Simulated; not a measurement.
## Collinear magnetic orders of Sr2FeO4

A self-consistent run ends on one state, which hangs on the start. Several orders of Sr2FeO4 are therefore started and their energies compared.

Calculated with an electronic-structure code; LDA with U = 4.5 eV on Fe d; plane-wave spin-polarised DFT, collinear, default PAW files, self-consistent single point.

## (1) Set-up

The structure is tetragonal, space group I4/mmm (No. 139). Conventional cell: a = 3.840 Å, b = 3.840 Å, c = 12.382 Å, α = 90.00°, β = 90.00°, γ = 90.00°. Nearest to Sr lie 9 O at 2.50 to 2.72 Å. Nearest to Fe lie 6 O at 1.92 Å. O has 1 Fe at 1.92 Å and 5 Sr at 2.50 to 2.72 Å nearest. Nearest to O lie 2 Fe at 1.92 Å and 4 Sr at 2.61 Å. Farther neighbours and most contacts between anions are not listed.

## (2) Run 1 (ferro +)

The first start has every moment pointing the same way.

Input file input.yaml:

```yaml
crystal:
  lattice:
    - [-1.919847633, 1.919847633, 6.1908245554]
    - [1.919847633, -1.919847633, 6.1908245554]
    - [1.919847633, 1.919847633, -6.1908245554]
  atoms:
    - { symbol: Sr, position: [0.64234767, 0.64234767, 0.0] }
    - { symbol: Sr, position: [0.35765233, 0.35765233, 0.0] }
    - { symbol: Fe, position: [0.0, 0.0, 0.0], spin: 4.0 }
    - { symbol: O, position: [0.8445904, 0.8445904, 0.0] }
    - { symbol: O, position: [0.1554096, 0.1554096, 0.0] }
    - { symbol: O, position: [0.5, 0.0, 0.5] }
    - { symbol: O, position: [0.0, 0.5, 0.5] }
magnetization:
  spin_polarized: true
kpoints:
  mp_grid: { grid: [12, 12, 12] }
hamiltonian:
  xc: lda
  hubbard:
    sites: [{ species: Fe, l: d, u_eff: 4.5 }]
    projectors: ortho-atomic
scf:
  occupations: { method: fermi_dirac, width: 0.02 }
checkpoint:
  write: ground.run
  compress: false
  write_wavefunctions: false
  write_every: 100000
```

Launch:

```bash
$ dft run input.yaml --threads 4 --pin off --max-ram 8192MiB --backend cpu --events-out ev --progress --plain --runs-dir out
```

Numbers of over 12 decimals in the logs are rounded to 6 here.

Output:

```text
basis.fft_grid_basis auto: the FFT boxes are laid along the combinations [[1, 0, 1], [0, 1, 1], [0, 0, 1]] of the cell's own vectors, 3.840, 3.840 and 6.760 Å long. The dense box has 27×27×48 points. Along the cell's own vectors, as sized, it would have 48×48×48, 3.16 times as many. Of the 16 symmetry operations that the crystal satisfies within crystal.symmetry.tolerance (time reversal apart; of a slab, those that k [...]
Engine: dft, x86_64-unknown-linux-gnu
Pseudopotentials: kind: paw
Pseudopotential: Sr, paw, valence charge 10, recommended cutoff 420 eV (normal), Sr.paw
Pseudopotential: Fe, paw, valence charge 16, recommended cutoff 420 eV (normal), Fe.paw
Pseudopotential: O, paw, valence charge 6, recommended cutoff 420 eV (normal), O.paw
Functional definition: SPW92
  exchange = slater_x
  correlation = pw_c
Crystal: 7 atoms, lattice volume = 91.273 Å³
Basis set: ecut = 420 eV, 1809 PW (Γ), FFT grids on a1+a3, a2+a3, a3
Bands: 39, of which v1, the nominal top of the filled ones, is band 30 counted from 1 (29 counted from 0)
Symmetry: 16 space group operations
Space group: I4/mmm (ITA 139), of the structure as read, at distance tolerance 4.5e-5 Å
Magnetic group: BNS 139.531 (UNI 1191), of the structure as read, at distance tolerance 4.5e-5 Å
k-points: 163 of 1728
Non-local potential: Sr, projectors of the file, l = 0: 3, l = 1: 2, l = 2: 2
Non-local potential: Fe, projectors of the file, l = 0: 3, l = 1: 2, l = 2: 3, l = 3: 1
Non-local potential: O, projectors of the file, l = 0: 2, l = 1: 2, l = 2: 1
PAW form: soft (Blöchl's): semilocal exchange-correlation on the pseudo side does not see the compensation charge
PAW frozen core: Sr, regenerated for the run's functional, and the local potential with it (the file was generated under x = pbe(κ = 0.804, μ = 0.219515), c = pbe(β = 0.066725))
PAW frozen core: Fe, regenerated for the run's functional, and the local potential with it (the file was generated under x = pbe(κ = 0.804, μ = 0.219515), c = pbe(β = 0.066725))
PAW frozen core: O, regenerated for the run's functional, and the local potential with it (the file was generated under x = pbe(κ = 0.804, μ = 0.219515), c = pbe(β = 0.066725))
PAW one-centre angular grid: Sr, 110 points (default); XC on 64 Gauss nodes
PAW one-centre angular grid: Fe, 590 points (default); XC on 64 Gauss nodes
PAW one-centre angular grid: O, 110 points (default); XC on 64 Gauss nodes
Initial density: superposition of atomic densities (chi_scale 0.1, normalization cell, long waves kept (reshape's long-wave potential 0.14 eV rms))
Starting moments: Σ|m| = 4 μB on 1 of 7 sites
Initial wavefunctions: pseudopotential atomic-orbital guess
Functional: x = slater, c = lda
SCF iter   1: F=—  HF=-13534.638620 eV  |F-HF|=—  |Δ(HF+E_count)|=         —  Δρ=4.43e-2 (↑3.85e-2 ↓4.43e-2)  dr2=7.38e0  dr2_m=1.90e-1  M=4.000 μB ∫|m|=4.264 μB  β_m=1.00  ethr=3.10e-3  ⟨swp⟩=8.1  Hψ=62360  notcnv=0  defer=2
preconditioner: auto → Kerker (q_TF=auto, 2.544 Å⁻¹)  [metal: Δε(μ)=0.022 eV  Ē_g=13.431 eV  σ=0.020 eV  W_gap=0.27  n_scr=32 (ndim 8)  ℏωp=26.9 eV  f_vac=0.000  D(μ)=0.70/eV (n_scr^D=2)]
spin=Collinear: Kerker preconditioning applied to the charge; magnetization (m = ρ↑ − ρ↓) channel mixes plain (no charge-response kernel on spin).
SCF iter   2: F=—  HF=-13533.858675 eV  |F-HF|=—  |Δ(HF+E_count)|=   7.80e-1  Δρ=2.43e-2 (↑2.32e-2 ↓2.43e-2)  dr2=3.79e0  dr2_m=2.02e-3  M=4.000 μB ∫|m|=4.289 μB  β_m=1.00  ethr=3.10e-3  ⟨swp⟩=3.3  Hψ=22685  notcnv=0  defer=1058
SCF iter   3: F=—  HF=-13533.198104 eV  |F-HF|=—  |Δ(HF+E_count)|=   6.61e-1  Δρ=1.16e-2 (↑1.16e-2 ↓1.02e-2)  dr2=6.80e-1  dr2_m=6.29e-3  M=4.000 μB ∫|m|=4.248 μB  β_m=0.30  ethr=3.10e-3  ⟨swp⟩=3.5  Hψ=21621  notcnv=0  defer=1051
SCF iter   4: F=—  HF=-13533.060102 eV  |F-HF|=—  |Δ(HF+E_count)|=   1.38e-1  Δρ=7.33e-3 (↑7.33e-3 ↓6.97e-3)  dr2=1.51e-1  dr2_m=1.50e-2  M=4.000 μB ∫|m|=4.223 μB  β_m=0.30  ethr=1.13e-3  ⟨swp⟩=3.2  Hψ=24252  notcnv=0  defer=1208
SCF iter   5: F=—  HF=-13533.072161 eV  |F-HF|=—  |Δ(HF+E_count)|=   1.21e-2  Δρ=8.11e-3 (↑4.92e-3 ↓8.11e-3)  dr2=4.27e-2  dr2_m=2.46e-2  M=4.000 μB ∫|m|=4.195 μB  β_m=0.30  ethr=2.51e-4  ⟨swp⟩=2.8  Hψ=21716  notcnv=0  defer=1208
SCF iter   6: F=—  HF=-13533.097724 eV  |F-HF|=—  |Δ(HF+E_count)|=   2.56e-2  Δρ=5.26e-3 (↑3.83e-3 ↓5.26e-3)  dr2=8.89e-3  dr2_m=1.60e-2  M=4.000 μB ∫|m|=4.184 μB  β_m=0.30  ethr=7.12e-5  ⟨swp⟩=2.1  Hψ=14500  notcnv=0  defer=1214
SCF iter   7: F=—  HF=-13533.108366 eV  |F-HF|=—  |Δ(HF+E_count)|=   1.06e-2  Δρ=3.63e-3 (↑3.63e-3 ↓3.42e-3)  dr2=1.25e-3  dr2_m=1.01e-2  M=4.000 μB ∫|m|=4.176 μB  β_m=0.30  ethr=1.48e-5  ⟨swp⟩=2.3  Hψ=18569  notcnv=0  defer=1218
SCF iter   8: F=—  HF=-13533.116771 eV  |F-HF|=—  |Δ(HF+E_count)|=   8.40e-3  Δρ=2.98e-3 (↑2.98e-3 ↓2.69e-3)  dr2=5.07e-4  dr2_m=6.59e-3  M=4.000 μB ∫|m|=4.169 μB  β_m=0.30  ethr=2.09e-6  ⟨swp⟩=2.0  Hψ=22468  notcnv=0  defer=1218
SCF iter   9: F=—  HF=-13533.121549 eV  |F-HF|=—  |Δ(HF+E_count)|=   4.78e-3  Δρ=2.43e-3 (↑2.43e-3 ↓1.85e-3)  dr2=5.18e-4  dr2_m=3.80e-3  M=4.000 μB ∫|m|=4.165 μB  β_m=0.30  ethr=8.45e-7  ⟨swp⟩=2.1  Hψ=22610  notcnv=0  defer=1213
Mixer restart at iter 9: flushing history
spin-set hold released at iteration 9 (site moments contracting): the magnetisation degrees of freedom join the quasi-Newton model from the next iteration; the mixer history was flushed
[...]
SCF 1 converged in 17 iterations: F = -13533.127781 eV  dr2 = 1.73e-8
  greatest PAW one-centre occupation: 1.002 electrons in one spin orbital (limit 2), on the Fe atom at site 2 (counted from 0), in its partial waves of l = 1
Initial density: read from a saved state, or passed on in memory by an earlier SCF of this step, an earlier step, the calling program or the single point that the run made first
Starting moments: Σ|m| = 4 μB on 1 of 7 sites; this step starts from the density that it was given
[...]
preconditioner: auto → Kerker (q_TF=auto, 2.544 Å⁻¹)  [metal: Δε(μ)=0.004 eV  Ē_g=13.609 eV  σ=0.020 eV  W_gap=0.05  n_scr=32 (ndim 8)  ℏωp=26.9 eV  f_vac=0.023  D(μ)=1.58/eV (n_scr^D=10)]
spin=Collinear: Kerker preconditioning applied to the charge; magnetization (m = ρ↑ − ρ↓) channel mixes plain (no charge-response kernel on spin).
[...]
SCF iter   4: F=—  HF=-13533.127781 eV  |F-HF|=—  |Δ(HF+E_count)|=   2.89e-5  Δρ=2.26e-5 (↑2.26e-5 ↓2.19e-5)  dr2=1.57e-6  dr2_m=2.99e-8  M=4.000 μB ∫|m|=4.136 μB  ethr=6.68e-7  ⟨swp⟩=1.0  Hψ=28064  notcnv=0
SCF iter   5: F=-13533.127781 eV  HF=-13533.127781 eV  |F-HF|=1.75e-9  |Δ(HF+E_count)|=   1.61e-7  Δρ=1.13e-6 (↑9.31e-7 ↓1.13e-6)  dr2=2.02e-9  dr2_m=9.84e-11  M=4.000 μB ∫|m|=4.136 μB  ethr=1.67e-10  ⟨swp⟩=2.6  Hψ=33784  notcnv=0
SCF iter   6: F=-13533.127781 eV  HF=-13533.127781 eV  |F-HF|=1.81e-9  |Δ(HF+E_count)|=  3.49e-10  Δρ=1.14e-6 (↑9.45e-7 ↓1.14e-6)  dr2=2.09e-9  dr2_m=9.94e-11  M=4.000 μB ∫|m|=4.136 μB  ethr=3.36e-12  ⟨swp⟩=1.0  Hψ=50583  notcnv=0
SCF 2 converged in 6 iterations: F = -13533.127781 eV  dr2 = 2.09e-9
Symmetry: 8 space group operations
k-points: 280 of 1728
SCF iter   1: F=—  HF=-13532.350228 eV  |F-HF|=—  |Δ(HF+E_count)|=         —  Δρ=2.17e-2 (↑3.40e-3 ↓2.17e-2)  dr2=2.35e-1  dr2_m=1.15e-1  M=3.842 μB ∫|m|=3.962 μB  ethr=1.67e-6  ⟨swp⟩=1.1  Hψ=186980  notcnv=0
preconditioner: auto → Kerker (q_TF=auto, 2.544 Å⁻¹)  [metal: Δε(μ)=0.014 eV  Ē_g=13.600 eV  σ=0.020 eV  W_gap=0.17  n_scr=32 (ndim 8)  ℏωp=26.9 eV  f_vac=0.023  D(μ)=1.70/eV (n_scr^D=10)]
spin=Collinear: Kerker preconditioning applied to the charge; magnetization (m = ρ↑ − ρ↓) channel mixes plain (no charge-response kernel on spin).
SCF iter   2: F=—  HF=-13533.134126 eV  |F-HF|=—  |Δ(HF+E_count)|=         —  Δρ=3.39e-3 (↑3.39e-3 ↓3.08e-3)  dr2=3.65e-2  dr2_m=7.92e-4  M=4.000 μB ∫|m|=4.131 μB  ethr=1.67e-6  ⟨swp⟩=1.0  Hψ=96540  notcnv=0
SCF iter   3: F=—  HF=-13533.127872 eV  |F-HF|=—  |Δ(HF+E_count)|=   6.25e-3  Δρ=5.38e-4 (↑3.46e-4 ↓5.38e-4)  dr2=5.93e-4  dr2_m=1.34e-5  M=4.000 μB ∫|m|=4.137 μB  ethr=1.67e-6  ⟨swp⟩=1.0  Hψ=60187  notcnv=0
SCF iter   4: F=—  HF=-13533.127781 eV  |F-HF|=—  |Δ(HF+E_count)|=   9.02e-5  Δρ=5.35e-5 (↑3.14e-5 ↓5.35e-5)  dr2=5.42e-6  dr2_m=2.42e-7  M=4.000 μB ∫|m|=4.136 μB  ethr=9.89e-7  ⟨swp⟩=1.0  Hψ=45920  notcnv=0
SCF iter   5: F=—  HF=-13533.127781 eV  |F-HF|=—  |Δ(HF+E_count)|=   6.90e-7  Δρ=7.97e-6 (↑5.96e-6 ↓7.97e-6)  dr2=1.53e-7  dr2_m=4.05e-9  M=4.000 μB ∫|m|=4.136 μB  ethr=9.03e-9  ⟨swp⟩=1.0  Hψ=45975  notcnv=0
SCF iter   6: F=-13533.127781 eV  HF=-13533.127781 eV  |F-HF|=8.98e-9  |Δ(HF+E_count)|=   1.90e-8  Δρ=2.35e-6 (↑1.71e-6 ↓2.35e-6)  dr2=9.83e-9  dr2_m=7.77e-10  M=4.000 μB ∫|m|=4.136 μB  ethr=1.67e-10  ⟨swp⟩=1.1  Hψ=50300  notcnv=0
SCF iter   7: F=-13533.127781 eV  HF=-13533.127781 eV  |F-HF|=8.89e-9  |Δ(HF+E_count)|=  1.69e-10  Δρ=2.34e-6 (↑1.70e-6 ↓2.34e-6)  dr2=9.73e-9  dr2_m=7.88e-10  M=4.000 μB ∫|m|=4.136 μB  ethr=1.64e-11  ⟨swp⟩=1.1  Hψ=66152  notcnv=0
SCF 3 converged in 7 iterations: F = -13533.127781 eV  dr2 = 9.73e-9
an SCF from another whole filling of 1 corrected shell (1 electron), with the run's symmetry operations kept, reached no lower state that the run goes on to. This is no proof of a minimum. Whole fillings of corrected shells: 2 of 2 tried, 0 with no close
SCF converged after 17 iterations
Magnetization: 4.0000 μB (32.0000 up, 28.0000 down)
Absolute magnetization: 4.1451 μB (∫|ρ↑−ρ↓|, with the PAW one-centre terms)
Spin contamination: 0.1332 ħ² per cell (⟨S²⟩ above its minimum at these occupations)
Per-site moments (μB) at R_I (Å): [(0.00482432, 1.032941), (0.00482432, 1.032941), (3.326470, 0.791937), (0.033863, 0.793744), (0.033863, 0.793744), (0.092948, 0.791937), (0.092948, 0.791937)]
Free energy (F): -13533.127781 eV
Harris-Foulkes:  -13533.127781 eV  (|F-HF|=1.51e-8)
Internal energy: -13533.125828 eV  (E = F + TS)
E sigma→0 (E₀):  -13533.126804 eV
Entropy (-TS):   -0.001953 eV (-0.279 meV/atom)
Fermi energy:    9.764815 eV
--- Per-component energies (eV) ---
  E_band       = -464.931545
  E_kinetic    = 1530.343732
  E_local      = -6124.147695  (includes V_loc(G=0)·N_el)
  E_nonlocal   = 833.905534
  E_hartree    = 2338.131325
  E_xc         = -752.006852
  E_vxc        = -850.390428  (∫ρ·V_xc dr)
  E_hubbard    = 2.557437  (on-site DFT+U / exact-exchange correction)
  E_vhub       = -8.570313  (the Hubbard potential's part of the band-sum identity)
  E_paw        = -7082.930952  (= ΣΔE_a)
  E_vpaw       = -522.339325  (= ΣTr[D̂ρ^β])
  E_aug_tail   = 0.011333  (compensation charges beyond the density's cutoff)
  E_ewald      = -4280.367182
  E_core_change = 1.377492  (= ΣΔE_core)
  E_smearing   = -0.001953  (= −TS)
  E_closure    = 0.000000  (closes the sum)
  Σ components = -13533.127781   (vs F -13533.127781, Δ=0.00e0)
Occupation matrices written to <dir>
```

Elapsed: 2.7 min, on 4 threads of AMD EPYC 9R14 (Zen 4), shared host; peak memory 4.5 GiB; 11 min of CPU time.

Site moment by atom:

| atom | site moment (μB) |
| --- | --- |
| Sr1 | 0.00 |
| Sr2 | 0.00 |
| Fe3 | 3.33 |
| O4 | 0.03 |
| O5 | 0.03 |
| O6 | 0.09 |
| O7 | 0.09 |

The run ends ferromagnetic, with moments up to 3.33 μB.

## (3) Run 2 (antiferro q=(0,0,1/2) +−)

Wavevectors q are in fractions of the reciprocal vectors of the first cell as typed.

Opposed moments come next; the k mesh has the same density, so that energies compare.

To compare like with like, the orbital state of the lowest run so far is carried over.

The cell is doubled to 14 atoms to hold this order.

Input file input.yaml:

```yaml
crystal:
  lattice:
    - [-1.919847633, 1.919847633, 6.1908245554]
    - [1.919847633, -1.919847633, 6.1908245554]
    - [3.839695266, 3.839695266, -12.3816491108]
  atoms:
    - { symbol: Sr, position: [0.64234767, 0.64234767, 0.0] }
    - { symbol: Sr, position: [0.64234767, 0.64234767, 0.5] }
    - { symbol: Sr, position: [0.35765233, 0.35765233, 0.0] }
    - { symbol: Sr, position: [0.35765233, 0.35765233, 0.5] }
    - { symbol: Fe, position: [0.0, 0.0, 0.0], spin: 4.0 }
    - { symbol: Fe, position: [0.0, 0.0, 0.5], spin: -4.0 }
    - { symbol: O, position: [0.8445904, 0.8445904, 0.0] }
    - { symbol: O, position: [0.8445904, 0.8445904, 0.5] }
    - { symbol: O, position: [0.1554096, 0.1554096, 0.0] }
    - { symbol: O, position: [0.1554096, 0.1554096, 0.5] }
    - { symbol: O, position: [0.5, 0.0, 0.25] }
    - { symbol: O, position: [0.5, 0.0, 0.75] }
    - { symbol: O, position: [0.0, 0.5, 0.25] }
    - { symbol: O, position: [0.0, 0.5, 0.75] }
magnetization:
  spin_polarized: true
kpoints:
  mp_grid: { grid: [12, 12, 6] }
hamiltonian:
  xc: lda
  hubbard:
    occupation_matrices:
      a2_more:
        matrix:
          - [0.8642, 0.0, 0.0, 0.0, 0.0]
          - [0.0, 0.9974, 0.0, 0.0, 0.0]
          - [0.0, 0.0, 0.9974, 0.0, 0.0]
          - [0.0, 0.0, 0.0, 0.9078, 0.0]
          - [0.0, 0.0, 0.0, 0.0, 0.9978]
      a2_less:
        matrix:
          - [0.4085, 0.0, 0.0, 0.0, 0.0]
          - [0.0, 0.1977, 0.0, 0.0, 0.0]
          - [0.0, 0.0, 0.1977, 0.0, 0.0]
          - [0.0, 0.0, 0.0, 0.3363, 0.0]
          - [0.0, 0.0, 0.0, 0.0, 0.1777]
    sites:
      - { site: 4, l: d, u_eff: 4.5, starting_ns: [{ spin: up, occupation_matrix: a2_more }, { spin: down, occupation_matrix: a2_less }] }
      - { site: 5, l: d, u_eff: 4.5, starting_ns: [{ spin: up, occupation_matrix: a2_less }, { spin: down, occupation_matrix: a2_more }] }
    projectors: ortho-atomic
scf:
  occupations: { method: fermi_dirac, width: 0.02 }
  lower_state_search: "off"
checkpoint:
  write: ground.run
  compress: false
  write_wavefunctions: false
  write_every: 100000
```

Output:

```text
[...]
Crystal: 14 atoms, lattice volume = 182.546 Å³
Basis set: ecut = 420 eV, 3571 PW (Γ), FFT grids on a1+a2+a3, a2, −a1+a2
Bands: 78, of which v1, the nominal top of the filled ones, is band 60 counted from 1 (59 counted from 0)
Symmetry: 8 space group operations
[...]
k-points: 154 of 864
[...]
Starting moments: Σ|m| = 8 μB on 2 of 14 sites
Starting magnetic order: antiferromagnet; a translation exchanges its spin sublattices: spin-degenerate at every k-point
[...]
SCF iter   1: F=—  HF=-27068.886917 eV  |F-HF|=—  |Δ(HF+E_count)|=         —  Δρ=4.01e-2 (↑4.01e-2 ↓4.01e-2)  dr2=1.37e1  dr2_m=1.89e-1  M=0.000 μB ∫|m|=7.541 μB  β_m=1.00  ethr=3.10e-3  ⟨swp⟩=7.1  Hψ=54955  notcnv=0  defer=737
[...]
SCF iter  19: F=-27065.870133 eV  HF=-27065.870133 eV  |F-HF|=8.38e-9  |Δ(HF+E_count)|=   2.95e-8  Δρ=1.32e-6 (↑1.32e-6 ↓1.32e-6)  dr2=1.36e-8  dr2_m=6.12e-10  M=0.000 μB ∫|m|=7.453 μB  ethr=8.33e-11  ⟨swp⟩=12.2  Hψ=49339  notcnv=0
SCF 1 converged in 19 iterations: F = -27065.870133 eV  dr2 = 1.36e-8
[...]
SCF converged after 19 iterations
Magnetization: 0.0000 μB (60.0000 up, 60.0000 down)
Absolute magnetization: 7.4730 μB (∫|ρ↑−ρ↓|, with the PAW one-centre terms)
[...]
Per-site moments (μB) at R_I (Å): [(-0.00154156, 1.032941), (0.00154156, 1.032941), (-0.00154156, 1.032941), (0.00154156, 1.032941), (3.165172, 0.791937), (-3.165172, 0.791937), (-0.021694, 0.793744), (0.021694, 0.793744), (-0.021694, 0.793744), (0.021694, 0.793744), (-1.0974722269802576e-16, 0.791937), (1.0877293899510534e-16, 0.791937), (9.912206729424361e-17, 0.791937), (-1.0203814365588818e-16, 0.791937)]
Free energy (F): -27065.870133 eV
[...]
Internal energy: -27065.866638 eV  (E = F + TS)
E sigma→0 (E₀):  -27065.868386 eV
Entropy (-TS):   -0.003495 eV (-0.250 meV/atom)
Fermi energy:    9.655025 eV
[...]
--- Specified on-site occupations, and those of the state reported ---
  electrons in the specified blocks: 12.1650 specified, 12.2477 found
  site 4 (l=d) ↓: largest change of an orbital's occupation 0.1037; electrons 1.3179 specified, 1.4103 found; spectral distance 0.1143
  site 5 (l=d) ↑: largest change of an orbital's occupation 0.1037; electrons 1.3179 specified, 1.4103 found; spectral distance 0.1143
[...]
Occupation matrices written to <dir>
```

Wall time 34 s (4 threads); peak memory 3.1 GiB.

Site moment by atom:

| atom | site moment (μB) |
| --- | --- |
| Sr1 | 0.00 |
| Sr2 | 0.00 |
| Sr3 | 0.00 |
| Sr4 | 0.00 |
| Fe5 | 3.17 |
| Fe6 | -3.17 |
| O7 | -0.02 |
| O8 | 0.02 |
| O9 | -0.02 |
| O10 | 0.02 |
| O11 | 0.00 |
| O12 | 0.00 |
| O13 | 0.00 |
| O14 | 0.00 |

The run ends antiferromagnetic, with moments up to 3.17 μB, 27.5 meV an atom above the first run in free energy.

(Continued in part 2 of 2.)

[Logs and program files are shortened in this print: banners, set-up blocks, solver, clock and traceback lines can be left out without a mark of their own.]

[Logs are printed without paths, hosts, clocks, repeated set-up lines and the standing remarks that a program may print on its own settings, such as how far it seeks lower states.]

[Hosts, paths, dates, database ids (printed as entryN), source tags and the programs' standing remarks are cut or masked in the printed files.]

[Where a cell is said to come from a database of computed structures, the database is the Materials Project.]
